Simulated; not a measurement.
**SiO2 (Quartz): what the settings do to the optical spectrum**

How far do the settings move the optical read-outs of SiO2 (Quartz)?

Program: an electronic-structure code. Level of theory: DFT, PBE, plane-wave PAW, default files, scalar-relativistic, independent-particle optical response without local fields. Results are calculated unless marked as measured.

This is a report of a sequence of runs, with most program output left out.

### 1. The structure

The structure is trigonal, space group P3_121 (No. 152). Conventional cell: a = 4.916 Å, b = 4.916 Å, c = 5.409 Å, α = 90.00°, β = 90.00°, γ = 120.00°. Si has 4 O at 1.61 Å nearest. O has 2 Si at 1.61 Å nearest. Farther neighbours and most contacts between anions are not listed.

### 2. Spectrum

With the density converged, the vertical transitions are summed over the zone.

input.yaml

```yaml
crystal:
  lattice:
    - [4.9158, 0.0, 0.0]
    - [-2.4579, 4.2572076799, 0.0]
    - [0.0, 0.0, 5.4091]
  atoms:
    - { symbol: Si, position: [0.4697, 0.4697, 0.0] }
    - { symbol: Si, position: [0.0, 0.5303, 0.6666666667] }
    - { symbol: Si, position: [0.5303, 0.0, 0.3333333333] }
    - { symbol: O, position: [0.8538, 0.268, 0.4523333333] }
    - { symbol: O, position: [0.732, 0.5858, 0.7856666667] }
    - { symbol: O, position: [0.4142, 0.1462, 0.119] }
    - { symbol: O, position: [0.268, 0.8538, 0.5476666667] }
    - { symbol: O, position: [0.5858, 0.732, 0.2143333333] }
    - { symbol: O, position: [0.1462, 0.4142, 0.881] }
kpoints:
  mp_grid: { grid: [6, 6, 5] }
scf:
  occupations: { method: fixed }
hamiltonian:
  xc: pbe
  pseudopotentials: { kind: paw }
output:
  optics:
    e_range: [0, 14]
    de: 0.05
    sigma: 0.1
    nscf_kmesh: { grid: [6, 6, 4] }
    bands: { spectra_wanted_up_to: 14 }
```

Launch:

```sh
dft run input.yaml --threads 4 --pin off --max-ram 8192MiB --backend cpu --events-out ev --progress --plain --runs-dir out
```

The job ended after 27 s (4 threads of Intel Xeon Platinum 8375C at 2.90GHz (Ice Lake), shared host; peak memory 1.1 GiB; 1.7 min of CPU time).

Numbers from this step:

```
electronic dielectric constant ε∞, mean over x, y and z (by symmetry where fewer were run) : 2.565
absorption onset, first axis (α over 10⁴ cm⁻¹, or the direct gap if that lies higher)      : 7.373 eV
main peak of Im epsilon, first axis                                                        : 10.32 eV
least direct gap on the mesh                                                               : 6.309 eV
bands summed                                                                               : 57
spectra valid up to                                                                        : 22.46 eV
program's estimate of the k-sum error in Im epsilon                                        : 0.11 %
electrons in the f-sum                                                                     : 25.30
```

The Im ε has structure finer than the step of the table below, so its rows give means over 0.5 eV, whole bins alone (the curve runs from 0 to 14 eV). Peaks (eV: height): E ∥ x or y 10.30: 3.89, 12.30: 2.79; E ∥ z 9.90: 3.60, 10.90: 3.03, 11.85: 3.35, 12.90: 2.78.

The Im ε by photon energy; means over each step:

| photon energy (eV) | E ∥ x or y | E ∥ z |
| --- | --- | --- |
| 6.0 | 3.2e-5 | 0 |
| 6.5 | 0.00266 | 7.3e-4 |
| 7.0 | 0.0162 | 0.00669 |
| 7.5 | 0.186 | 0.194 |
| 8.0 | 0.586 | 0.615 |
| 8.5 | 0.868 | 0.911 |
| 9.0 | 1.33 | 1.53 |
| 9.5 | 2.44 | 3.37 |
| 10.0 | 3.22 | 3.33 |
| 10.5 | 3.55 | 2.36 |
| 11.0 | 2.92 | 2.68 |
| 11.5 | 2.36 | 2.23 |
| 12.0 | 2.52 | 2.82 |
| 12.5 | 2.59 | 2.36 |
| 13.0 | 2.27 | 2.57 |
| 13.5 | 2.29 | 1.99 |

### 3. Scissors of 0.4 eV

The gap is opened by hand; the transitions move up and the static response falls.

input.yaml: that of step 2 with these lines changed.

```diff
@@ -27,2 +27,3 @@
     sigma: 0.1
+    scissors: 0.4
     nscf_kmesh: { grid: [6, 6, 4] }
```

The job ended after 27 s (4 threads; peak memory 1.1 GiB; 1.8 min of CPU time).

Read-outs, printed or worked out from the files:

- electronic dielectric constant ε∞, mean over x, y and z (by symmetry where fewer were run): 2.520
- absorption onset, first axis (α over 10⁴ cm⁻¹, or the direct gap if that lies higher): 7.763 eV
- main peak of Im epsilon, first axis: 10.72 eV
- least direct gap on the mesh: 6.709 eV
- bands summed: 56
- spectra valid up to: 22.86 eV
- electrons in the f-sum: 24.99

The runs together, line E ∥ x or y. Table of Im ε, E ∥ x or y by photon energy; read off at these points:

| photon energy (eV) | base run | scissors of 0.4 eV |
| --- | --- | --- |
| 6.00 | 0 | 0 |
| 6.50 | 0.00270 | 0 |
| 7.00 | 0.0141 | 0.00346 |
| 7.50 | 0.151 | 0.0226 |
| 8.00 | 0.589 | 0.286 |
| 8.50 | 0.863 | 0.646 |
| 9.00 | 1.29 | 0.925 |
| 9.50 | 2.46 | 1.44 |
| 10.00 | 3.25 | 2.70 |
| 10.30 | 3.89 | 2.91 |
| 10.50 | 3.44 | 3.49 |
| 10.70 | 3.33 | 3.89 |
| 11.00 | 2.97 | 3.36 |
| 11.50 | 2.38 | 2.61 |
| 12.00 | 2.67 | 2.33 |
| 12.30 | 2.79 | 2.42 |
| 12.50 | 2.57 | 2.64 |
| 13.00 | 2.22 | 2.46 |
| 13.50 | 2.38 | 2.15 |
| 14.00 | 2.09 | 2.42 |

ε∞ goes from 2.56 to 2.52, the least direct gap goes from 6.31 to 6.71 eV, the onset goes from 7.37 to 7.76 eV and the main peak goes from 10.3 to 10.7 eV, at about the same cost.

### 4. Scissors of 0.8 eV

A scissors shift moves all empty bands up rigidly, as a cheap stand-in for the quasiparticle correction.

input.yaml: that of step 3 with these lines changed.

```diff
@@ -27,3 +27,3 @@
     sigma: 0.1
-    scissors: 0.4
+    scissors: 0.8
     nscf_kmesh: { grid: [6, 6, 4] }
```

Elapsed: 27 s, on 4 threads; peak memory 1.1 GiB; 1.8 min of CPU time.

This step gave:

```
electronic dielectric constant ε∞, mean over x, y and z (by symmetry where fewer were run) : 2.478
absorption onset, first axis (α over 10⁴ cm⁻¹, or the direct gap if that lies higher)      : 8.155 eV
main peak of Im epsilon, first axis                                                        : 11.12 eV
least direct gap on the mesh                                                               : 7.109 eV
bands summed                                                                               : 55
spectra valid up to                                                                        : 22.98 eV
electrons in the f-sum                                                                     : 24.66
```

The runs together, line E ∥ x or y. Im ε, E ∥ x or y against photon energy; read off at these points:

| photon energy (eV) | base run | scissors of 0.8 eV |
| --- | --- | --- |
| 6.00 | 0 | 0 |
| 6.50 | 0.00270 | 0 |
| 7.00 | 0.0141 | 1.1e-4 |
| 7.50 | 0.151 | 0.00440 |
| 8.00 | 0.589 | 0.0303 |
| 8.50 | 0.863 | 0.388 |
| 9.00 | 1.29 | 0.702 |
| 9.50 | 2.46 | 0.991 |
| 10.00 | 3.25 | 1.66 |
| 10.30 | 3.89 | 2.46 |
| 10.50 | 3.44 | 2.75 |
| 11.00 | 2.97 | 3.64 |
| 11.10 | 2.61 | 3.89 |
| 11.50 | 2.38 | 3.33 |
| 12.00 | 2.67 | 2.47 |
| 12.30 | 2.79 | 2.38 |
| 12.50 | 2.57 | 2.25 |
| 13.00 | 2.22 | 2.65 |
| 13.50 | 2.38 | 2.44 |
| 14.00 | 2.09 | 2.12 |

ε∞ goes from 2.56 to 2.48, the least direct gap goes from 6.31 to 7.11 eV, the onset goes from 7.37 to 8.16 eV and the main peak goes from 10.3 to 11.1 eV, at about the same cost.

### 5. Scissors of 1.2 eV

input.yaml: that of step 4 with these lines changed.

```diff
@@ -27,3 +27,3 @@
     sigma: 0.1
-    scissors: 0.8
+    scissors: 1.2
     nscf_kmesh: { grid: [6, 6, 4] }
```

Wall time 25 s (4 threads); peak memory 1.1 GiB; 100 s of CPU time.

Read-outs, printed or worked out from the files:

```
electronic dielectric constant ε∞, mean over x, y and z (by symmetry where fewer were run) : 2.438
absorption onset, first axis (α over 10⁴ cm⁻¹, or the direct gap if that lies higher)      : 8.545 eV
main peak of Im epsilon, first axis                                                        : 11.52 eV
least direct gap on the mesh                                                               : 7.509 eV
bands summed                                                                               : 53
spectra valid up to                                                                        : 22.49 eV
program's estimate of the k-sum error in Im epsilon                                        : 0.12 %
electrons in the f-sum                                                                     : 23.94
```

The runs together, line E ∥ x or y. The Im ε, E ∥ x or y by photon energy; read off at these points:

| photon energy (eV) | base run | scissors of 1.2 eV |
| --- | --- | --- |
| 6.250 | 3.5e-4 | 0 |
| 6.500 | 0.00270 | 0 |
| 6.750 | 0.00498 | 0 |
| 7.000 | 0.0141 | 0 |
| 7.250 | 0.0340 | 0 |
| 7.500 | 0.151 | 8.0e-4 |
| 7.750 | 0.429 | 0.00307 |
| 8.000 | 0.589 | 0.00567 |
| 8.250 | 0.729 | 0.0184 |
| 8.500 | 0.863 | 0.0382 |
| 8.750 | 1.03 | 0.220 |
| 9.000 | 1.29 | 0.466 |
| 9.250 | 1.87 | 0.618 |
| 9.500 | 2.46 | 0.754 |
| 9.750 | 2.79 | 0.894 |
| 10.000 | 3.25 | 1.06 |
| 10.250 | 3.78 | 1.37 |
| 10.300 | 3.89 | 1.44 |
| 10.500 | 3.44 | 2.07 |
| 10.750 | 3.27 | 2.61 |
| 11.000 | 2.97 | 2.81 |
| 11.250 | 2.44 | 3.41 |
| 11.500 | 2.38 | 3.89 |
| 11.750 | 2.21 | 3.36 |
| 12.000 | 2.67 | 3.27 |
| 12.250 | 2.75 | 2.77 |
| 12.300 | 2.79 | 2.61 |
| 12.500 | 2.57 | 2.42 |
| 12.750 | 2.48 | 2.35 |
| 13.000 | 2.22 | 2.21 |
| 13.250 | 2.12 | 2.69 |
| 13.500 | 2.38 | 2.79 |
| 13.750 | 2.30 | 2.52 |
| 14.000 | 2.09 | 2.51 |

ε∞ goes from 2.56 to 2.44, the least direct gap goes from 6.31 to 7.51 eV, the onset goes from 7.37 to 8.54 eV and the main peak goes from 10.3 to 11.5 eV, at about the same cost.

### 6. Scissors of 1.6 eV

input.yaml: that of step 5 with these lines changed.

```diff
@@ -27,3 +27,3 @@
     sigma: 0.1
-    scissors: 1.2
+    scissors: 1.6
     nscf_kmesh: { grid: [6, 6, 4] }
```

Wall time 24 s (4 threads); peak memory 1.1 GiB.

This step gave:

```
electronic dielectric constant ε∞, mean over x, y and z (by symmetry where fewer were run) : 2.401
absorption onset, first axis (α over 10⁴ cm⁻¹, or the direct gap if that lies higher)      : 8.929 eV
main peak of Im epsilon, first axis                                                        : 11.92 eV
least direct gap on the mesh                                                               : 7.909 eV
bands summed                                                                               : 52
spectra valid up to                                                                        : 22.26 eV
electrons in the f-sum                                                                     : 23.55
```

The runs together, line E ∥ x or y. Table of Im ε, E ∥ x or y by photon energy; read off at these points:

| photon energy (eV) | base run | scissors of 1.6 eV |
| --- | --- | --- |
| 6.250 | 3.5e-4 | 0 |
| 6.500 | 0.00270 | 0 |
| 6.750 | 0.00498 | 0 |
| 7.000 | 0.0141 | 0 |
| 7.250 | 0.0340 | 0 |
| 7.500 | 0.151 | 0 |
| 7.750 | 0.429 | 2.3e-5 |
| 8.000 | 0.589 | 0.00189 |
| 8.250 | 0.729 | 0.00389 |
| 8.500 | 0.863 | 0.00798 |
| 8.750 | 1.03 | 0.0266 |
| 9.000 | 1.29 | 0.0601 |
| 9.250 | 1.87 | 0.342 |
| 9.500 | 2.46 | 0.530 |
| 9.750 | 2.79 | 0.674 |
| 10.000 | 3.25 | 0.806 |
| 10.250 | 3.78 | 0.957 |
| 10.300 | 3.89 | 0.991 |
| 10.500 | 3.44 | 1.16 |
| 10.750 | 3.27 | 1.52 |
| 11.000 | 2.97 | 2.26 |
| 11.250 | 2.44 | 2.73 |
| 11.500 | 2.38 | 2.91 |
| 11.750 | 2.21 | 3.54 |
| 11.900 | 2.42 | 3.89 |
| 12.000 | 2.67 | 3.76 |
| 12.250 | 2.75 | 3.37 |
| 12.300 | 2.79 | 3.33 |
| 12.500 | 2.57 | 3.26 |
| 12.750 | 2.48 | 2.51 |
| 13.000 | 2.22 | 2.40 |
| 13.250 | 2.12 | 2.30 |
| 13.500 | 2.38 | 2.42 |
| 13.750 | 2.30 | 2.61 |
| 14.000 | 2.09 | 2.67 |

ε∞ goes from 2.56 to 2.40, the least direct gap goes from 6.31 to 7.91 eV, the onset goes from 7.37 to 8.93 eV and the main peak goes from 10.3 to 11.9 eV, at about the same cost.

### 7. Scissors of 2 eV

input.yaml: that of step 6 with these lines changed.

```diff
@@ -27,3 +27,3 @@
     sigma: 0.1
-    scissors: 1.6
+    scissors: 2.0
     nscf_kmesh: { grid: [6, 6, 4] }
```

Elapsed: 24 s, on 4 threads; peak memory 1.1 GiB.

This step gave:

| Item | Value |
| --- | --- |
| electronic dielectric constant ε∞, mean over x, y and z (by symmetry where fewer were run) | 2.366 |
| absorption onset, first axis (α over 10⁴ cm⁻¹, or the direct gap if that lies higher) | 9.315 eV |
| main peak of Im epsilon, first axis | 12.32 eV |
| least direct gap on the mesh | 8.309 eV |
| bands summed | 51 |
| spectra valid up to | 22.21 eV |
| electrons in the f-sum | 23.16 |

The runs together, line E ∥ x or y. The Im ε, E ∥ x or y by photon energy; read off at these points:

| photon energy (eV) | base run | scissors of 2 eV |
| --- | --- | --- |
| 6.00 | 0 | 0 |
| 6.50 | 0.00270 | 0 |
| 7.00 | 0.0141 | 0 |
| 7.50 | 0.151 | 0 |
| 8.00 | 0.589 | 0 |
| 8.50 | 0.863 | 0.00270 |
| 9.00 | 1.29 | 0.0141 |
| 9.50 | 2.46 | 0.151 |
| 10.00 | 3.25 | 0.589 |
| 10.30 | 3.89 | 0.754 |
| 10.50 | 3.44 | 0.863 |
| 11.00 | 2.97 | 1.29 |
| 11.50 | 2.38 | 2.46 |
| 12.00 | 2.67 | 3.25 |
| 12.30 | 2.79 | 3.89 |
| 12.50 | 2.57 | 3.44 |
| 13.00 | 2.22 | 2.97 |
| 13.50 | 2.38 | 2.38 |
| 14.00 | 2.09 | 2.67 |

ε∞ goes from 2.56 to 2.37, the least direct gap goes from 6.31 to 8.31 eV, the onset goes from 7.37 to 9.31 eV and the main peak goes from 10.3 to 12.3 eV, at about the same cost.

### 8. The ladder

Times are for 4 threads of Intel Xeon Platinum 8375C at 2.90GHz (Ice Lake), shared host. Results by setting:

| no. | run | least direct gap on the mesh (eV) | absorption onset, first axis (α over 10⁴ cm⁻¹, or the direct gap if that lies higher) (eV) | electronic dielectric constant ε∞, mean over x, y and z (by symmetry where fewer were run) | main peak of Im epsilon, first axis (eV) | time | memory (GiB) |
| --- | --- | --- | --- | --- | --- | --- | --- |
| 1 | spectrum | 6.309 | 7.373 | 2.565 | 10.32 | 27 s | 1.1 |
| 2 | scissors of 0.4 eV | 6.709 | 7.763 | 2.520 | 10.72 | 27 s | 1.1 |
| 3 | scissors of 0.8 eV | 7.109 | 8.155 | 2.478 | 11.12 | 27 s | 1.1 |
| 4 | scissors of 1.2 eV | 7.509 | 8.545 | 2.438 | 11.52 | 25 s | 1.1 |
| 5 | scissors of 1.6 eV | 7.909 | 8.929 | 2.401 | 11.92 | 24 s | 1.1 |
| 6 | scissors of 2 eV | 8.309 | 9.315 | 2.366 | 12.32 | 24 s | 1.1 |

### 9. What came out

```json
{"electronic dielectric constant ε∞, mean over x, y and z (by symmetry where fewer were run) (independent particles)": "2.56", "absorption onset, first axis (α over 10⁴ cm⁻¹, or the direct gap if that lies higher)": "7.37 eV", "main peak of Im epsilon, first axis": "10.3 eV"}
```

**Reading.** ε∞ moves most in “scissors of 2 eV” (-8 %), “scissors of 1.6 eV” (-6 %) and “scissors of 1.2 eV” (-5 %). The absorption coefficient passes 10⁴ cm⁻¹ only at 7.37 eV, 1.06 eV above the least direct gap: the lowest transitions are weak or forbidden for this polarisation, or few states take part. Across the runs of step 8 the least direct gap on the mesh runs from 6.31 eV (spectrum) to 8.31 eV (scissors of 2 eV). Excitons and phonon-assisted transitions are missing, and so are local fields; PBE gaps are as a rule too small, which pulls the onset down and ε∞ up. In the base run ε includes the program's bounded estimate of what the bands above those summed add.

[Logs are printed without paths, hosts, clocks, repeated set-up lines and the standing remarks that a program may print on its own settings, such as how far it seeks lower states.]

[Hosts, paths, dates, database ids (printed as entryN), source tags and the programs' standing remarks are cut or masked in the printed files.]
